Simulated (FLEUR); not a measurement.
# GdS: which magnetic order is lowest, part 2 of 3

Aim: find out whether GdS carries moments, and which collinear order costs least.

FLEUR MaX-R8.1; PBE with U = 6.7 eV, J = 0.7 eV on Gd f; all-electron FLAPW, Dirac cores, scalar-relativistic bands.

So far, largest spin moment in the muffin-tin sphere (μB): step 2 (run 1 (ferro +)) 7.06.

## Step 3: Run 2 (antiferro q=(0,0,1/2) +-)

An opposed order shows whether neighbours prefer unlike signs.

This order needs a doubled cell of 4 atoms. The mesh is halved along the doubled vector, so that both cells sample the same points. The k list default-1 (kpts.xml, not shown) is a Γ-centred 6×6×3 mesh.

inp.xml

```
<?xml version="1.0" encoding="UTF-8" standalone="no"?>
<fleurInput fleurInputVersion="0.39">
   <comment>
      GdS
   </comment>
   <calculationSetup>
      <cutoffs Kmax="3.69" Gmax="11.1" GmaxXC="11.1" numbands="0"/>
      <scfLoop itmax="130" minDistance="0.0001" maxIterBroyd="15" imix="Anderson" alpha="0.05" precondParam="0.0" spinf="2.0" sdNocoIR="T"/>
      <coreElectrons ctail="T" frcor="F" kcrel="0" coretail_lmax="0"/>
      <xcFunctional name="pbe" relativisticCorrections="F"/>
      <magnetism jspins="2"/>
      <soc l_soc="F" theta="0.0" phi="0.0" spav="F"/>
      <expertModes spex="0" secvar="F"/>
      <geometryOptimization l_f="F" forcealpha="1.0" forcemix="BFGS" epsdisp="0.00001" epsforce="0.00001"/>
      <ldaU l_linMix="F" mixParam="0.05" spinf="1.0"/>
   </calculationSetup>
   <cell>
      <bzIntegration valenceElectrons="48.0" mode="hist" fermiSmearingEnergy="0.00183747">
         <kPointListSelection listName="default-1"/>
         <xi:include xmlns:xi="http://www.w3.org/2001/XInclude" href="kpts.xml"> </xi:include>
      </bzIntegration>
      <xi:include xmlns:xi="http://www.w3.org/2001/XInclude" href="sym.xml"> </xi:include>
      <bulkLattice scale="1.0">
         <bravaisMatrix>
            <row-1>    0.0000000000000000     5.2829153233779733     5.2829153233779733</row-1>
            <row-2>    5.2829153233779733     0.0000000000000000     5.2829153233779733</row-2>
            <row-3>   10.5658306467559466    10.5658306467559466     0.0000000000000000</row-3>
         </bravaisMatrix>
      </bulkLattice>
   </cell>
   <atomSpecies>
      <species name="Gadolinium7.000" element="Gd" atomicNumber="64">
         <mtSphere radius="2.8" gridPoints="925" logIncrement="0.014"/>
         <atomicCutoffs lmax="10" lnonsphr="8"/>
         <electronConfig flipSpins="F">
            <coreConfig>(1s1/2) (2s1/2) (2p1/2) (2p3/2) (3s1/2) (3p1/2) (3p3/2) (4s1/2) (3d3/2) (3d5/2) (4p1/2) (4p3/2) (4d3/2) (4d5/2)</coreConfig>
            <valenceConfig>(5s1/2) (5p1/2) (5p3/2) (6s1/2) (4f5/2) (4f7/2) (5d3/2) (5d5/2)</valenceConfig>
            <stateOccupation state="(4f5/2)" spinUp="2.5" spinDown="0.5"/>
            <stateOccupation state="(4f7/2)" spinUp="4.0" spinDown="0.0"/>
            <stateOccupation state="(5d3/2)" spinUp="0.4" spinDown="0.0"/>
            <stateOccupation state="(5d5/2)" spinUp="0.6" spinDown="0.0"/>
         </electronConfig>
         <energyParameters s="6" p="6" d="5" f="4"/>
         <ldaU l="3" U="6.7" J="0.7" l_amf="F"/>
         <lo type="SCLO" l="0" n="5" eDeriv="0"/>
         <lo type="SCLO" l="1" n="5" eDeriv="0"/>
      </species>
      <species name="Gadolinium-7.000" element="Gd" atomicNumber="64">
         <mtSphere radius="2.8" gridPoints="925" logIncrement="0.014"/>
         <atomicCutoffs lmax="10" lnonsphr="8"/>
         <electronConfig flipSpins="F">
            <coreConfig>(1s1/2) (2s1/2) (2p1/2) (2p3/2) (3s1/2) (3p1/2) (3p3/2) (4s1/2) (3d3/2) (3d5/2) (4p1/2) (4p3/2) (4d3/2) (4d5/2)</coreConfig>
            <valenceConfig>(5s1/2) (5p1/2) (5p3/2) (6s1/2) (4f5/2) (4f7/2) (5d3/2) (5d5/2)</valenceConfig>
            <stateOccupation state="(4f5/2)" spinUp="0.5" spinDown="2.5"/>
            <stateOccupation state="(4f7/2)" spinUp="0.0" spinDown="4.0"/>
            <stateOccupation state="(5d3/2)" spinUp="0.0" spinDown="0.4"/>
            <stateOccupation state="(5d5/2)" spinUp="0.0" spinDown="0.6"/>
         </electronConfig>
         <energyParameters s="6" p="6" d="5" f="4"/>
         <ldaU l="3" U="6.7" J="0.7" l_amf="F"/>
         <lo type="SCLO" l="0" n="5" eDeriv="0"/>
         <lo type="SCLO" l="1" n="5" eDeriv="0"/>
      </species>
      <species name="Sulfur (S)" element="S" atomicNumber="16">
         <mtSphere radius="2.03" gridPoints="671" logIncrement="0.017"/>
         <atomicCutoffs lmax="8" lnonsphr="6"/>
         <electronConfig flipSpins="F">
            <coreConfig>(1s1/2) (2s1/2) (2p1/2) (2p3/2)</coreConfig>
            <valenceConfig>(3s1/2) (3p1/2) (3p3/2)</valenceConfig>
            <stateOccupation state="(3p1/2)" spinUp="0.666667" spinDown="0.666667"/>
            <stateOccupation state="(3p3/2)" spinUp="1.333333" spinDown="1.333333"/>
         </electronConfig>
         <energyParameters s="3" p="3" d="3" f="4"/>
      </species>
   </atomSpecies>
   <atomGroups>
      <atomGroup species="Gadolinium7.000">
         <relPos label="                   1">.0000000000 .0000000000 .0000000000</relPos>
         <force calculate="T" relaxXYZ="TTT"/>
      </atomGroup>
      <atomGroup species="Gadolinium-7.000">
         <relPos label="                   2">.0000000000 .0000000000 1.000/2.000</relPos>
         <force calculate="T" relaxXYZ="TTT"/>
      </atomGroup>
      <atomGroup species="Sulfur (S)">
         <relPos label="                   3">1.000/2.000 1.000/2.000 1.000/4.000</relPos>
         <relPos label="                   4">1.000/2.000 1.000/2.000 -1.000/4.000</relPos>
         <force calculate="T" relaxXYZ="TTT"/>
      </atomGroup>
   </atomGroups>
   <output dos="F" band="F" slice="F">
      <bandDOS minEnergy="-.5*Htr" maxEnergy="0.5*Htr" sigma="0.015" storeEVData="T"/>
      <plotting iplot="0" polar="F">
         <plot TwoD="T" vec1="  1.0  0.0  0.0" vec2="  0.0  1.0  0.0" vec3="  0.0  0.0  1.0" zero="  0.0  0.0  0.0" file="plot"/>
      </plotting>
      <moessbauerParams electricFieldGradient="F" isomerShift="F" coreHyperfine="F" valenceHyperfine="F"/>
   </output>
</fleurInput>
```

crystal.txt

```
GdS
&input film=F cartesian=F /
0.00000000000  2.79559839630  2.79559839630
2.79559839630  0.00000000000  2.79559839630
5.59119679260  5.59119679260  0.00000000000
1.8897261246
1.0 1.0 1.0

4
64 0.00000000000  0.00000000000  0.00000000000 : 7.000
64 0.00000000000  0.00000000000  0.50000000000 : -7.000
16 0.50000000000  0.50000000000  0.25000000000
16 0.50000000000  0.50000000000  0.75000000000

&kpt div1=6 div2=6 div3=3 gamma=T /
```

Started as:

```console
$ OMP_NUM_THREADS=1 inpgen -f crystal.txt > inpgen.log  # inp.xml is then edited as shown
$ OMP_NUM_THREADS=1 mpirun -n 4 fleur_MPI > fleur.log
```

Log:

```text
[banner, memory and clock lines left out]
Welcome to FLEUR        (www.flapw.de)
      MaX-Release 8.1          (www.max-centre.eu)

 ========== k-point set info ==========
 Selected k-point list: default-1
 k-point list type: mesh
 0 x 0 x 0
 Number of k points: 36

 ------------Calculation Setup---------------------------
 Number of PE/node        :            4
 Number of OMP-threads    :            1
 k-points in parallel     :            4
 pe's per k-point         :            1
 No of k-point loops      :            9
 Eigenvalue solver        :       lapack
 Number of basis functions:          542
 Approximate size of matrices (H+S) per k-point:         0.004 GB
 Iteration:     1   Distance:      23.70154536 me/bohr^3
 Iteration:     2   Distance:      22.65638146 me/bohr^3
 Iteration:     3   Distance:       7.20118528 me/bohr^3
 Iteration:     4   Distance:       3.68182841 me/bohr^3
 Iteration:     5   Distance:       1.40729712 me/bohr^3
 Iteration:     6   Distance:       0.25852166 me/bohr^3
 Iteration:     7   Distance:       0.22438190 me/bohr^3
 Iteration:     8   Distance:       0.07282479 me/bohr^3
 Iteration:     9   Distance:       0.02316477 me/bohr^3
 Iteration:    10   Distance:       0.01445678 me/bohr^3
 Iteration:    11   Distance:       0.00266007 me/bohr^3
 Iteration:    12   Distance:       0.00255289 me/bohr^3
 Iteration:    13   Distance:       0.00050715 me/bohr^3
 Iteration:    14   Distance:       0.00018354 me/bohr^3
 Iteration:    15   Distance:       0.00005642 me/bohr^3

 ********************************************************************
 Run finished successfully
 Stop message:
   all done
 ********************************************************************

--- out.xml (last complete iteration) ---
<iteration numberForCurrentRun="   15" overallNumber="   15">
         [... left out ...]
         <bandgap value="0.0000187557" units="eV"/>
         <sumValenceSingleParticleEnergies value="-6.9280208951" units="Htr"/>
         <FermiEnergy value="0.3845728246" units="Htr"/>
         <valenceDensity>
            <mtCharges spin="1">
               <mtCharge atomType="1" total="11.6318106" s="1.0692755" p="3.0005161" d="0.5679819" f="6.9876487"/>
               <mtCharge atomType="2" total="4.4762488" s="1.0577609" p="2.9743247" d="0.3772053" f="0.0604370"/>
               <mtCharge atomType="3" total="2.0393452" s="0.6899027" p="1.3220029" d="0.0261777" f="0.0010535"/>
            </mtCharges>
            <mtCharges spin="2">
               <mtCharge atomType="1" total="4.4762489" s="1.0577609" p="2.9743247" d="0.3772054" f="0.0604370"/>
               <mtCharge atomType="2" total="11.6318105" s="1.0692755" p="3.0005161" d="0.5679818" f="6.9876487"/>
               <mtCharge atomType="3" total="2.0393452" s="0.6899027" p="1.3220029" d="0.0261777" f="0.0010535"/>
            </mtCharges>
            <spinDependentCharge spin="1" total="24.0000000" interstitial="3.8132501" mtSpheres="20.1867499"/>
            <spinDependentCharge spin="2" total="24.0000000" interstitial="3.8132501" mtSpheres="20.1867499"/>
            <totalCharge value="48.0000000000"/>
         </valenceDensity>
         [... left out ...]
         <magneticMomentsInMTSpheres units="muBohr">
            <globalMagMoment atomType="1" vec="0.00000   0.00000   7.15556"/>
            <localMagMoment atomType="1" vec="0.00000   0.00000   7.15556"/>
            <globalMagMoment atomType="2" vec="0.00000   0.00000  -7.15556"/>
            <localMagMoment atomType="2" vec="0.00000   0.00000  -7.15556"/>
            <globalMagMoment atomType="3" vec="0.00000   0.00000   0.00000"/>
            <localMagMoment atomType="3" vec="0.00000   0.00000   0.00000"/>
         </magneticMomentsInMTSpheres>
         [... left out ...]
         <totalEnergy value="   -23359.7968520631" units="Htr">
            <sumOfEigenvalues value="   -14325.3904601809">
               <coreElectrons value="-14318.4624392858"/>
               <valenceElectrons value="-6.9280208951"/>
            </sumOfEigenvalues>
            <densityCoulombPotentialIntegral value="-39009.2343445261"/>
            <densityEffectivePotentialIntegral value="-39730.4506645689"/>
            <chargeDenXCDenIntegral value="-552.3208364245"/>
            <FockExchangeEnergyValence value="0.0000000000"/>
            <FockExchangeEnergyCore value="0.0000000000"/>
         [... left out ...]
            <dftUCorrection value="-1.5381788797"/>
            <tkbTimesEntropy value="0.0002149589"/>
            <freeEnergy value="-23359.7970670219"/>
            <extrapolationTo0K value="-23359.7969595425"/>
         </totalEnergy>
         [... left out ...]
         <ldaUDensityMatrixConvergence>
            <distance spin="1" distance="0.000002"/>
            <distance spin="2" distance="0.000002"/>
         </ldaUDensityMatrixConvergence>
         <densityConvergence units="me/bohr^3">
            <chargeDensity spin="1" distance="0.0000397667"/>
            <chargeDensity spin="2" distance="0.0000393162"/>
            <overallChargeDensity distance="0.0000564166"/>
            <spinDensity distance="0.0000554209"/>
         </densityConvergence>
      </iteration>
```

Elapsed: 40 s, on 4 MPI ranks of Intel Xeon Platinum 8488C (Sapphire Rapids), shared host; peak memory 0.45 GiB.

Spin moment in the muffin-tin sphere by atom:

| atom | spin moment in the muffin-tin sphere (μB) |
| --- | --- |
| Gd1 | 7.16 |
| Gd2 | -7.16 |
| S3 | 0.00 |
| S4 | 0.00 |

This step gave:

```yaml
free_energy: -635652.4606 eV
program_s_band_gap_on_this_mesh_in_a_metal_only_a_level_spacing: 1.88e-5 eV
magnetization: 0 μB
final_state: antiferromagnetic
```

It lies 28.0 meV a seeded atom under the first start, and its largest moment is 7.16 μB against 7.06 μB.

## Step 4: Run 3 (antiferro q=(0,1/2,1/2) +-)

An opposed order shows whether neighbours prefer unlike signs.

The cell is doubled to 4 atoms to hold this order. The mesh is halved along the doubled vector, so that both cells sample the same points. The k list default-1 (kpts.xml, not shown) is a Γ-centred 6×3×6 mesh.

inp.xml, as its differences from that of step 3:

```diff
@@ -25,4 +25,4 @@
             <row-1>    0.0000000000000000     5.2829153233779733     5.2829153233779733</row-1>
-            <row-2>    5.2829153233779733     0.0000000000000000     5.2829153233779733</row-2>
-            <row-3>   10.5658306467559466    10.5658306467559466     0.0000000000000000</row-3>
+            <row-2>   10.5658306467559466     0.0000000000000000    10.5658306467559466</row-2>
+            <row-3>   10.5658306467559466     5.2829153233779733     5.2829153233779733</row-3>
          </bravaisMatrix>
@@ -81,3 +81,3 @@
       <atomGroup species="Gadolinium-7.000">
-         <relPos label="                   2">.0000000000 .0000000000 1.000/2.000</relPos>
+         <relPos label="                   2">.0000000000 1.000/2.000 .0000000000</relPos>
          <force calculate="T" relaxXYZ="TTT"/>
@@ -85,4 +85,7 @@
       <atomGroup species="Sulfur (S)">
-         <relPos label="                   3">1.000/2.000 1.000/2.000 1.000/4.000</relPos>
-         <relPos label="                   4">1.000/2.000 1.000/2.000 -1.000/4.000</relPos>
+         <relPos label="                   3">1.000/2.000 .0000000000 1.000/2.000</relPos>
+         <force calculate="T" relaxXYZ="TTT"/>
+      </atomGroup>
+      <atomGroup species="Sulfur (S)">
+         <relPos label="                   4">1.000/2.000 1.000/2.000 1.000/2.000</relPos>
          <force calculate="T" relaxXYZ="TTT"/>
```

crystal.txt

```
GdS
&input film=F cartesian=F /
0.00000000000  2.79559839630  2.79559839630
5.59119679260  0.00000000000  5.59119679260
5.59119679260  2.79559839630  2.79559839630
1.8897261246
1.0 1.0 1.0

4
64 0.00000000000  0.00000000000  0.00000000000 : 7.000
64 0.00000000000  0.50000000000  0.00000000000 : -7.000
16 0.50000000000  0.00000000000  0.50000000000
16 0.50000000000  0.50000000000  0.50000000000

&kpt div1=6 div2=3 div3=6 gamma=T /
```

Log:

```text
[banner, memory and clock lines left out]
Welcome to FLEUR        (www.flapw.de)
      MaX-Release 8.1          (www.max-centre.eu)

 ========== k-point set info ==========
 Selected k-point list: default-1
 k-point list type: mesh
 0 x 0 x 0
 Number of k points: 36

 [... set-up left out ...]
 Iteration:     1   Distance:      23.66280093 me/bohr^3
 Iteration:     2   Distance:      22.62259054 me/bohr^3
 Iteration:     3   Distance:       7.23572949 me/bohr^3
 Iteration:     4   Distance:       3.75622796 me/bohr^3
 Iteration:     5   Distance:       1.40678740 me/bohr^3
[...]
[... left out ...]
            <freeEnergy value="-23359.7957693080"/>
            <extrapolationTo0K value="-23359.7956547194"/>
         </totalEnergy>
         [... left out ...]
         <ldaUDensityMatrixConvergence>
            <distance spin="1" distance="0.000002"/>
            <distance spin="2" distance="0.000002"/>
         </ldaUDensityMatrixConvergence>
         <densityConvergence units="me/bohr^3">
            <chargeDensity spin="1" distance="0.0000452676"/>
            <chargeDensity spin="2" distance="0.0000452677"/>
            <overallChargeDensity distance="0.0000557139"/>
            <spinDensity distance="0.0000713624"/>
         </densityConvergence>
      </iteration>
```

The job ended after 46 s (4 MPI ranks; peak memory 0.48 GiB).

Spin moment in the muffin-tin sphere by atom:

| atom | spin moment in the muffin-tin sphere (μB) |
| --- | --- |
| Gd1 | 7.10 |
| Gd2 | -7.10 |
| S3 | 0.01 |
| S4 | -0.01 |

This step gave:

| Item | Value |
| --- | --- |
| free energy | -635652.4253 eV |
| program's band gap on this mesh (in a metal only a level spacing) | 0 eV |
| magnetization | 0 μB |
| final state | antiferromagnetic |

It lies 10.3 meV a seeded atom under the first start, and its largest moment is 7.10 μB against 7.06 μB.

(Part 2 of 3 ends here.)

[Logs and program files are shortened in this print: banners, set-up blocks, solver, clock and traceback lines can be left out without a mark of their own.]

[Logs are printed without paths, hosts, clocks, repeated set-up lines and the standing remarks that a program may print on its own settings, such as how far it seeks lower states.]

[Hosts, paths, dates, database ids (printed as entryN), source tags and the programs' standing remarks are cut or masked in the printed files.]

[Where a cell is said to come from a database of computed structures, the database is the Materials Project.]
